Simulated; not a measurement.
# Angle-resolved view of monolayer H-MoSe2, strain +2 %, part 2 of 2

How far below the vacuum do the levels of monolayer H-MoSe2, strain +2 % lie, and where along the normal do they sit?

DFT, PBEsol, plane-wave PAW, scalar-relativistic; PAW set soft_1.

So far. Step 2 (The crystal that the slab is cut from): Forces of up to 0.81 eV/Å remain, so this geometry is not at rest at this level. At 2.9 GPa the cell is away from the equilibrium volume of this level: left free, it would expand.

**4. Bands by layer (continued)**

A(k,E), middle over k along the path and E. Zero: valence-band maximum.

Values in eV⁻¹, 12 rows by 16 columns, each cell a mean:
```
0.20 0.27 0.33 0.34 0.27 0.09 0.12 0.09 0.16 0.31 0.36 0.55 0.59 0.65 0.40 0.21
0.97 0.90 0.48 0.35 0.50 0.98 0.96 1.03 0.81 0.57 0.42 0.24 0.26 0.43 0.96 0.96
0.33 0.74 1.10 1.04 0.73 0.18 0.05 0.07 0.41 0.70 0.98 1.16 1.22 1.04 0.65 0.32
0.39 0.08 0.06 0.06 0.04 0.04 0.03 0.03 0.04 0.04 0.05 0.06 0.07 0.07 0.11 0.41
0.67 0.54 0.19 0.12 0.32 0.34 0.33 0.33 0.34 0.16 0.06 0.08 0.14 0.40 0.59 0.67
0.06 0.18 0.54 0.54 0.24 0.30 0.60 0.45 0.20 0.48 0.83 0.68 0.51 0.22 0.09 0.06
0.23 0.15 0.18 0.33 0.70 0.97 1.03 0.99 0.88 0.64 0.22 0.18 0.19 0.26 0.24 0.23
0.22 0.35 0.29 0.36 0.53 0.54 0.33 0.45 0.58 0.26 0.23 0.28 0.28 0.25 0.27 0.24
0.40 0.31 0.43 0.42 0.20 0.04 0.03 0.03 0.08 0.35 0.42 0.39 0.38 0.39 0.36 0.39
0.27 0.33 0.30 0.35 0.37 0.28 0.14 0.21 0.35 0.37 0.31 0.17 0.12 0.16 0.27 0.26
0.02 0.02 0.02 0.02 0.03 0.13 0.28 0.21 0.06 0.02 0.03 0.13 0.15 0.13 0.04 0.02
0.01 0.01 0.01 0.01 0.01 0.01 0.01 0.01 0.01 0.01 0.01 0.01 0.01 0.01 0.01 0.01
```
Columns: k along the path (Å⁻¹) from 0 to 2.95; rows upwards: E (eV) from -7.04 to 4.14.

Peaks of A(k,E) at the labelled points: for each region the eleven nearest the zero at most, each over 6 % of that point's highest, and the highest may be left out; weight and spread sum the levels within three half widths or 0.3 eV, so near peaks share levels. Peaks of the spectral function, the first 40 of 80 rows:

| point | weight on | E (eV) | A (1/eV) | weight near the peak | rms spread of levels (eV) |
| --- | --- | --- | --- | --- | --- |
| K | total | -4.92 | 3.318 | 1 | 0 |
| K | total | -4.4 | 3.459 | 1 | 0 |
| K | total | -3.88 | 3.461 | 1 | 0 |
| K | total | -3.38 | 3.451 | 1 | 0 |
| K | total | -2.78 | 3.363 | 1 | 0 |
| K | total | -1.9 | 3.26 | 1 | 0 |
| K | total | 0 | 3.231 | 1 | 0 |
| K | total | 1.3 | 3.217 | 1 | 0 |
| K | total | 2.8 | 3.563 | 2 | 0.144 |
| K | total | 3.08 | 3.568 | 2 | 0.144 |
| K | top | -4.92 | 0.811 | 0.241 | 0 |
| K | top | -4.4 | 1.086 | 0.319 | 0 |
| K | top | -3.88 | 0.966 | 0.279 | 0 |
| K | top | -3.38 | 0.832 | 0.235 | 0 |
| K | top | -2.78 | 1.284 | 0.39 | 0 |
| K | top | -1.9 | 0.831 | 0.254 | 0 |
| K | top | 0 | 0.274 | 0.084 | 0 |
| K | top | 1.3 | 0.125 | 0.037 | 0 |
| K | top | 2.8 | 0.77 | 0.326 | 0.131 |
| K | top | 3.08 | 0.386 | 0.326 | 0.131 |
| K | middle | -4.94 | 0.611 | 0.187 | 0 |
| K | middle | -4.4 | 0.289 | 0.072 | 0 |
| K | middle | -3.88 | 0.658 | 0.188 | 0 |
| K | middle | -3.38 | 1.239 | 0.377 | 0 |
| K | middle | -2.78 | 0.173 | 0.037 | 0 |
| K | middle | -1.9 | 0.765 | 0.235 | 0 |
| K | middle | 0 | 2.3 | 0.716 | 0 |
| K | middle | 1.3 | 2.017 | 0.629 | 0 |
| K | middle | 2.8 | 1.462 | 1.05 | 0.139 |
| K | middle | 3.08 | 2.281 | 1.05 | 0.139 |
| Γ | total | -5.3 | 3.19 | 1 | 0 |
| Γ | total | -2.28 | 6.501 | 2 | 0 |
| Γ | total | -1.54 | 4.061 | 3 | 0.132 |
| Γ | total | -1.28 | 6.79 | 3 | 0.132 |
| Γ | total | 0 | 3.266 | 1 | 0 |
| Γ | total | 2.82 | 6.977 | 2 | 0 |
| Γ | total | 3.12 | 6.994 | 2 | 0 |
| Γ | top | -5.3 | 0.673 | 0.211 | 0 |
| Γ | top | -2.28 | 0.683 | 0.205 | 0 |
| Γ | top | -1.54 | 1.134 | 0.623 | 0.14 |

The DOS has structure finer than the step of the table below, so its rows give means over 1 eV, whole bins alone (the curve runs from -15.9 to 6.03 eV). Peaks (eV: height): total -3.7: 5.47, -2.9: 5.31, 1.8: 5.31, 2.2: 6.26; Se 4p -4.8: 2.51, -3.7: 3.39, -2.9: 3.30, -1.5: 3.21; Mo 4d -2.9: 1.86, -0.7: 2.30, 1.8: 3.70, 2.2: 3.91; Se 4s -12.5: 3.72; Mo 5s -13.8: 0.215, -13.5: 0.221, -3.7: 0.244, 5.8: 0.398.

* holds the states left over by the projection beside any projected weight of its own. Table of DOS by E, zero at the valence-band maximum; means over each step; values in states/eV/cell:

| E (eV) | total | Se 4p | Mo 4d | Se 4s | Mo 5s | Mo 5p* |
| --- | --- | --- | --- | --- | --- | --- |
| -15 | 0 | 0 | 0 | 0 | 0 | 0 |
| -14 | 0.373 | 0.00880 | 0.00301 | 0.240 | 0.119 | 0.00132 |
| -13 | 1.77 | 0.0538 | 0.0891 | 1.47 | 0.144 | 0.0155 |
| -12 | 1.85 | 0.0268 | 0.221 | 1.58 | 0.0144 | 0.00911 |
| -11 | 0 | 0 | 0 | 0 | 0 | 0 |
| -10 | 0 | 0 | 0 | 0 | 0 | 0 |
| -9 | 0 | 0 | 0 | 0 | 0 | 0 |
| -8 | 0 | 0 | 0 | 0 | 0 | 0 |
| -7 | 0 | 0 | 0 | 0 | 0 | 0 |
| -6 | 0.0555 | 0.0384 | 0.00944 | 0.00128 | 0.00556 | 8.4e-4 |
| -5 | 2.43 | 1.54 | 0.694 | 0.0496 | 0.115 | 0.0353 |
| -4 | 2.39 | 1.53 | 0.610 | 0.129 | 0.0819 | 0.0403 |
| -3 | 2.59 | 1.57 | 0.907 | 0.0486 | 0.0269 | 0.0350 |
| -2 | 2.66 | 1.57 | 0.988 | 0.0418 | 0.00973 | 0.0421 |
| -1 | 2.89 | 1.74 | 1.04 | 0.0409 | 0.0172 | 0.0579 |
| 0 | 0.984 | 0.250 | 0.701 | 0.00982 | 0.00609 | 0.0172 |
| 1 | 0.0949 | 0.0122 | 0.0770 | 9.4e-6 | 0.00472 | 1.0e-3 |
| 2 | 3.77 | 1.13 | 2.44 | 0.0547 | 0.0516 | 0.0952 |
| 3 | 2.28 | 1.00 | 1.10 | 0.0653 | 0.00458 | 0.103 |
| 4 | 1.86 | 0.889 | 0.842 | 0.0652 | 8.5e-6 | 0.0613 |
| 5 | 0.331 | 0.0131 | 0.00711 | 0.0128 | 0.0413 | 0.257 |

This run's widths, added to any smearing of the DOS itself: Gaussian 0.2 eV, Lorentzian 0.2 eV plus 0.05 an eV of depth. Table of intensity by binding energy, zero at the valence-band maximum; values in % of the maximum within 13 eV:

| binding energy (eV) | 21.2 eV | 40.8 eV | 150 eV | 1486.7 eV | 9251.7 eV |
| --- | --- | --- | --- | --- | --- |
| -1.0 | 2.83 | 2.70 | 2.92 | 2.80 | 0.900 |
| -0.5 | 5.85 | 5.76 | 5.75 | 5.46 | 1.54 |
| 0.0 | 35.5 | 37.5 | 32.7 | 30.1 | 6.56 |
| 0.5 | 92.5 | 95.6 | 86.1 | 80.2 | 18.3 |
| 1.0 | 71.8 | 59.8 | 74.4 | 74.4 | 24.2 |
| 1.5 | 92.3 | 75.9 | 97.3 | 97.6 | 33.2 |
| 2.0 | 72.9 | 65.5 | 73.1 | 71.6 | 21.4 |
| 2.5 | 70.0 | 63.2 | 69.8 | 68.2 | 20.1 |
| 3.0 | 83.4 | 71.8 | 86.4 | 85.6 | 28.0 |
| 3.5 | 70.4 | 58.9 | 78.9 | 78.7 | 31.1 |
| 4.0 | 54.1 | 44.6 | 60.3 | 60.4 | 23.5 |
| 4.5 | 62.2 | 52.0 | 65.9 | 65.9 | 22.9 |
| 5.0 | 55.1 | 45.9 | 59.1 | 59.2 | 21.3 |
| 5.5 | 21.4 | 17.2 | 23.8 | 24.0 | 9.43 |
| 6.0 | 6.57 | 5.49 | 7.64 | 7.64 | 3.22 |
| 6.5 | 3.28 | 2.86 | 4.15 | 4.11 | 1.96 |
| 7.0 | 2.08 | 1.90 | 2.98 | 2.91 | 1.61 |
| 7.5 | 1.47 | 1.43 | 2.48 | 2.40 | 1.55 |
| 8.0 | 1.11 | 1.17 | 2.30 | 2.20 | 1.64 |
| 8.5 | 0.869 | 1.04 | 2.34 | 2.22 | 1.87 |
| 9.0 | 0.703 | 0.996 | 2.60 | 2.43 | 2.27 |
| 9.5 | 0.583 | 1.04 | 3.13 | 2.91 | 2.94 |
| 10.0 | 0.492 | 1.21 | 4.13 | 3.81 | 4.09 |
| 10.5 | 0.421 | 1.61 | 6.09 | 5.59 | 6.25 |
| 11.0 | 0.365 | 2.58 | 10.4 | 9.55 | 11.0 |
| 11.5 | - | 5.50 | 22.9 | 20.9 | 24.3 |
| 12.0 | - | 14.8 | 62.5 | 56.9 | 66.6 |
| 12.5 | - | 19.9 | 91.6 | 83.6 | 99.2 |
| 13.0 | - | 12.0 | 61.8 | 56.6 | 68.2 |
| 13.5 | - | 6.11 | 33.7 | 31.0 | 37.9 |
| 14.0 | - | 3.31 | 18.7 | 17.3 | 21.2 |
| 14.5 | - | 1.73 | 9.18 | 8.47 | 10.3 |
| 15.0 | - | 1.05 | 5.11 | 4.71 | 5.61 |
| 15.5 | - | 0.724 | 3.33 | 3.07 | 3.60 |

Maxima picked by a test of local sharpness, so broad peaks and shoulders can be missing; peaks within 0.45 eV of a curve's cut are left out. Valence peaks, by row:

| photon energy (eV) | binding energy (eV) | height (% of the maximum within 13 eV) | main shell | its share (%) |
| --- | --- | --- | --- | --- |
| 21.2 | 4.692 | 70.7 | Se 4p | 50.51 |
| 21.2 | 3.642 | 77.46 | Se 4p | 53.23 |
| 21.2 | 2.842 | 91.82 | Mo 4d | 54.46 |
| 21.2 | 1.592 | 95.45 | Se 4p | 51.13 |
| 21.2 | 0.6419 | 100 | Mo 4d | 72.62 |
| 40.8 | 12.39 | 20.59 | Mo 4d | 50.28 |
| 40.8 | 4.692 | 59.48 | Mo 4d | 69.68 |
| 40.8 | 3.642 | 64.33 | Mo 4d | 66.66 |
| 40.8 | 2.842 | 80.21 | Mo 4d | 73.9 |
| 40.8 | 1.642 | 79.81 | Mo 4d | 70.43 |
| 40.8 | 0.5919 | 100 | Mo 4d | 87.61 |
| 150 | 12.44 | 92.65 | Se 4s | 90.42 |
| 150 | 4.692 | 74.53 | Se 4p | 56.07 |
| 150 | 3.642 | 87.91 | Se 4p | 54.88 |
| 150 | 2.892 | 93.61 | Se 4p | 52.89 |
| 150 | 1.592 | 100 | Se 4p | 57.11 |
| 150 | 0.6919 | 95.6 | Mo 4d | 60.86 |
| 1487 | 12.44 | 84.47 | Se 4s | 90.34 |
| 1487 | 4.692 | 74.42 | Se 4p | 61.39 |
| 1487 | 3.642 | 87.84 | Se 4p | 60.05 |
| 1487 | 2.892 | 92.55 | Se 4p | 58.49 |
| 1487 | 1.542 | 100 | Se 4p | 63.62 |
| 1487 | 0.6919 | 91.01 | Mo 4d | 55.31 |
| 9252 | 12.44 | 100 | Se 4s | 97.91 |
| 9252 | 4.692 | 25.68 | Se 4p | 72.13 |
| 9252 | 3.692 | 35.82 | Se 4p | 59.84 |
| 9252 | 2.892 | 29.27 | Se 4p | 74.97 |
| 9252 | 1.542 | 33.83 | Se 4p | 76.22 |
| 9252 | 0.8419 | 25.2 | Se 4p | 74.63 |

From the valence-band maximum. The planar mean, electrostatic potential by z:

| z (Å) | planar mean, electrostatic potential (eV) |
| --- | --- |
| 0.0 | 5.50 |
| 0.5 | 5.50 |
| 1.0 | 5.50 |
| 1.5 | 5.50 |
| 2.0 | 5.50 |
| 2.5 | 5.50 |
| 3.0 | 5.50 |
| 3.5 | 5.50 |
| 4.0 | 5.50 |
| 4.5 | 5.49 |
| 5.0 | 5.47 |
| 5.5 | 5.36 |
| 6.0 | 4.88 |
| 6.5 | 2.60 |
| 7.0 | -2.39 |
| 7.5 | -2.66 |
| 8.0 | -4.58 |
| 8.5 | -8.13 |
| 9.0 | -15.1 |
| 9.5 | -11.9 |
| 10.0 | -5.35 |
| 10.5 | -3.39 |
| 11.0 | -2.62 |
| 11.5 | 0.0943 |
| 12.0 | 4.28 |
| 12.5 | 5.23 |
| 13.0 | 5.44 |
| 13.5 | 5.49 |
| 14.0 | 5.50 |
| 14.5 | 5.50 |
| 15.0 | 5.50 |
| 15.5 | 5.50 |
| 16.0 | 5.50 |
| 16.5 | 5.50 |
| 17.0 | 5.50 |
| 17.5 | 5.50 |
| 18.0 | 5.50 |

Shapes are the site's partial DOS without matrix elements, which overweights lines from ligand s bands. The intensity by emission energy less the core level's binding energy, zero at the valence-band maximum; read off at these points; values in % of the unpolarised maximum:

| emission energy less the core level's binding energy (eV) | Se K-beta valence | Se K-beta valence, E along x | Se K-beta valence, E along y | Se K-beta valence, E along z | Se L3-N1 | Mo L-beta2 |
| --- | --- | --- | --- | --- | --- | --- |
| -15.50 | 2.21 | 2.17 | 2.17 | 2.29 | 9.87 | 2.70 |
| -15.00 | 2.51 | 2.47 | 2.47 | 2.60 | 14.5 | 3.33 |
| -14.50 | 2.89 | 2.84 | 2.84 | 2.99 | 22.7 | 4.27 |
| -14.00 | 3.36 | 3.30 | 3.30 | 3.47 | 36.7 | 5.71 |
| -13.50 | 3.88 | 3.82 | 3.82 | 3.98 | 57.4 | 7.84 |
| -13.00 | 4.36 | 4.31 | 4.31 | 4.45 | 84.0 | 10.5 |
| -12.50 | 4.69 | 4.65 | 4.65 | 4.77 | 99.8 | 12.5 |
| -12.00 | 4.85 | 4.82 | 4.82 | 4.91 | 80.4 | 12.1 |
| -11.50 | 4.99 | 4.97 | 4.97 | 5.02 | 47.6 | 9.90 |
| -11.00 | 5.26 | 5.26 | 5.26 | 5.26 | 27.2 | 7.85 |
| -10.50 | 5.73 | 5.75 | 5.75 | 5.69 | 16.9 | 6.66 |
| -10.00 | 6.42 | 6.46 | 6.46 | 6.33 | 11.4 | 6.18 |
| -9.50 | 7.37 | 7.45 | 7.45 | 7.22 | 8.16 | 6.21 |
| -9.00 | 8.65 | 8.78 | 8.78 | 8.40 | 6.17 | 6.63 |
| -8.50 | 10.4 | 10.6 | 10.6 | 9.98 | 4.87 | 7.46 |
| -8.00 | 12.8 | 13.1 | 13.1 | 12.1 | 3.99 | 8.77 |
| -7.50 | 16.1 | 16.7 | 16.7 | 15.1 | 3.40 | 10.8 |
| -7.00 | 21.1 | 21.9 | 21.9 | 19.4 | 3.04 | 13.9 |
| -6.50 | 28.4 | 29.7 | 29.7 | 25.7 | 2.90 | 18.8 |
| -6.00 | 39.2 | 41.3 | 41.3 | 35.1 | 3.12 | 27.0 |
| -5.50 | 53.8 | 56.5 | 56.5 | 48.3 | 3.92 | 39.6 |
| -5.00 | 69.3 | 71.9 | 71.9 | 64.0 | 5.05 | 54.6 |
| -4.50 | 81.8 | 82.8 | 82.8 | 79.8 | 6.09 | 65.9 |
| -4.00 | 90.7 | 89.2 | 89.2 | 93.7 | 8.10 | 74.2 |
| -3.50 | 96.8 | 94.4 | 94.4 | 101 | 8.76 | 83.4 |
| -3.00 | 99.6 | 98.5 | 98.5 | 102 | 6.30 | 92.3 |
| -2.77 | 100.0 | 99.1 | 99.1 | 102 | 5.36 | 95.4 |
| -2.67 | 100.0 | 99.0 | 99.0 | 102 | 5.03 | 96.5 |
| -2.50 | 99.9 | 98.4 | 98.4 | 103 | 4.62 | 97.8 |
| -2.00 | 99.1 | 94.3 | 94.3 | 109 | 4.48 | 99.8 |
| -1.50 | 95.5 | 86.6 | 86.6 | 113 | 4.78 | 99.7 |
| -1.00 | 84.8 | 74.3 | 74.3 | 106 | 3.87 | 99.8 |
| -0.50 | 67.9 | 58.7 | 58.7 | 86.3 | 2.95 | 94.8 |
| 0.00 | 49.9 | 43.2 | 43.2 | 63.3 | 1.95 | 72.7 |
| 0.50 | 35.3 | 30.8 | 30.8 | 44.3 | 1.25 | 46.8 |
| 1.00 | 25.3 | 22.3 | 22.3 | 31.4 | 0.920 | 29.8 |

Recipe: projected DOS times atomic cross section and asymmetry factor (linear light, 54.7° from the polarisation), occupied states only, Fermi edge at 77 K, a Lorentzian width of 0.2 eV growing by 0.05 eV per eV of binding energy, and a resolution of 0.2 eV. Each atom is damped by exp[−depth/(λ cos θ)], θ = 75° from the normal, λ from the universal curve. Curves are cut 10 eV under the photon energy, above any shell that the free atom's threshold puts out of reach, or at the lower edge of the window: 11.2 eV at 21.2 eV, 15.9 eV at 40.8 eV, 15.9 eV at 150 eV, 15.9 eV at 1486.7 eV and 15.9 eV at 9251.7 eV. A star in tables and legends marks shells that hold the states left over by the projection (0.9 % of the filled ones), a stand-in for orbitals that the files don't project on. Matrix elements of the solid and inelastic losses aren't modelled, nor non-dipole terms, which matter above 3 keV.

How the area divides among the shells (%):

| shell | 21.2 eV | 40.8 eV | 150 eV | 1486.7 eV | 9251.7 eV |
| --- | --- | --- | --- | --- | --- |
| Se 4s | 0.0 | 5.1 | 29.4 | 27.7 | 62.7 |
| Se 4p | 44.8 | 23.0 | 36.3 | 41.2 | 29.4 |
| Mo 5s | 0.0 | 0.1 | 0.6 | 0.8 | 2.2 |
| Mo 4d | 55.1 | 71.7 | 33.6 | 30.2 | 5.5 |

Regions along c: top from 10.3 to 14.7 Å, middle from 8.5 to 9.7 Å.

States with weight above 0.08 nearest the zero at K of the zone, within the window kept, -5.5 to 4.2 eV (levels that the program groups as degenerate share a row):

| E (eV) | weight, total | weight, top | weight, middle |
| --- | --- | --- | --- |
| -4.93 | 1.00 | 0.24 | 0.19 |
| -4.40 | 1.00 | 0.32 | 0.07 |
| -3.89 | 1.00 | 0.28 | 0.19 |
| -3.38 | 1.00 | 0.23 | 0.38 |
| -2.78 | 1.00 | 0.39 | 0.04 |
| -1.91 | 1.00 | 0.25 | 0.23 |
| 0.00 | 1.00 | 0.08 | 0.72 |
| 1.31 | 1.00 | 0.04 | 0.63 |
| 2.79 | 1.00 | 0.23 | 0.38 |
| 3.08 | 1.00 | 0.10 | 0.67 |

States with weight above 0.08 nearest the zero at Γ of the zone, within the window kept, -5.5 to 4.2 eV (levels that the program groups as degenerate share a row):

| E (eV) | weight, total | weight, top | weight, middle |
| --- | --- | --- | --- |
| -5.31 | 1.00 | 0.21 | 0.41 |
| -2.28 | 2.00 | 0.20 | 1.16 |
| -1.55 | 1.00 | 0.32 | 0.08 |
| -1.27 | 2.00 | 0.31 | 0.69 |
| 0.00 | 1.00 | 0.17 | 0.32 |
| 2.81 | 2.00 | 0.53 | 0.47 |
| 3.12 | 2.00 | 0.60 | 0.60 |

States with weight above 0.08 nearest the zero at M of the zone, within the window kept, -5.5 to 4.2 eV (levels that the program groups as degenerate share a row):

| E (eV) | weight, total | weight, top | weight, middle |
| --- | --- | --- | --- |
| -4.56 | 1.00 | 0.33 | 0.10 |
| -3.77 | 1.00 | 0.22 | 0.40 |
| -2.82 | 1.00 | 0.19 | 0.27 |
| -1.65 | 1.00 | 0.29 | 0.17 |
| -0.79 | 1.00 | 0.31 | 0.15 |
| -0.62 | 1.00 | 0.14 | 0.45 |
| 1.79 | 1.00 | 0.04 | 0.81 |
| 2.24 | 1.00 | 0.06 | 0.67 |
| 3.58 | 1.00 | 0.18 | 0.33 |
| 4.11 | 1.00 | 0.25 | 0.35 |

The largest force component on a free atom is 0.058 eV/Å, a little over the usual target of 0.03 eV/Å.

**5. Outcome**

| Quantity | Value |
| --- | --- |
| ionisation potential | 5.50 eV |
| electron affinity (Kohn–Sham) | 4.19 eV |

The valence top of monolayer H-MoSe2, strain +2 % lies 5.50 eV below the vacuum and the lowest empty level 4.19 eV. The gap on the path is direct at K. The scalar-relativistic gap is 0.36 eV wider than in the crystal as given, the usual direction, since the bands that disperse along the stacking narrow in few sheets; relaxation of the sheet may add to it. At 21.2 eV the valence spectrum has its highest listed peaks within 10.8 eV at 0.6 eV (Mo 4d), 1.6 eV (Se 4p), 2.8 eV (Mo 4d), 3.6 eV (Se 4p) and 4.7 eV (Se 4p). At 1486.7 eV the valence spectrum has its highest listed peaks within 13 eV at 0.7 eV (Mo 4d), 1.5 eV (Se 4p), 2.9 eV (Se 4p), 3.6 eV (Se 4p) and 12.4 eV (Se 4s). The shell named is the one with most of the intensity, cross sections included, not always the one with most states there. In the main run, from 1486.7 eV towards hard X-rays the Se 4s share grows by 35 points, as its cross section falls more slowly with photon energy than those of the shells it gains on. The strain counts from the parent's lattice, not from this functional's own. The affinity uses the Kohn–Sham gap, which is too small, so the true affinity is lower and the true ionisation potential usually higher.

Run times and hardware (MoSe2, 3 atoms, cutoff 420 eV), on shared hosts:

| run | level | k-mesh | hardware | wall time |
| --- | --- | --- | --- | --- |
| relaxation of atoms | PBEsol+D3(BJ) | 6×6×1 | 4 threads of Arm Neoverse V2 | 2.7 s |
| SCF, states at listed k-points and DOS | PBEsol | 12×12×1 | 4 threads of Arm Neoverse V2 | 8.1 s |
| SCF | PBEsol | 8×8×8 | 4 threads of Arm Neoverse V1 | 2.8 s |

[Logs are printed without paths, hosts, clocks, repeated set-up lines and the standing remarks that a program may print on its own settings, such as how far it seeks lower states.]

[Hosts, paths, dates, database ids (printed as entryN), source tags and the programs' standing remarks are cut or masked in the printed files.]

[Maps of the electrostatic potential energy from the program leave out the sawtooth potential of an applied field or a dipole correction, so their vacuum need not be flat; work functions include it.]
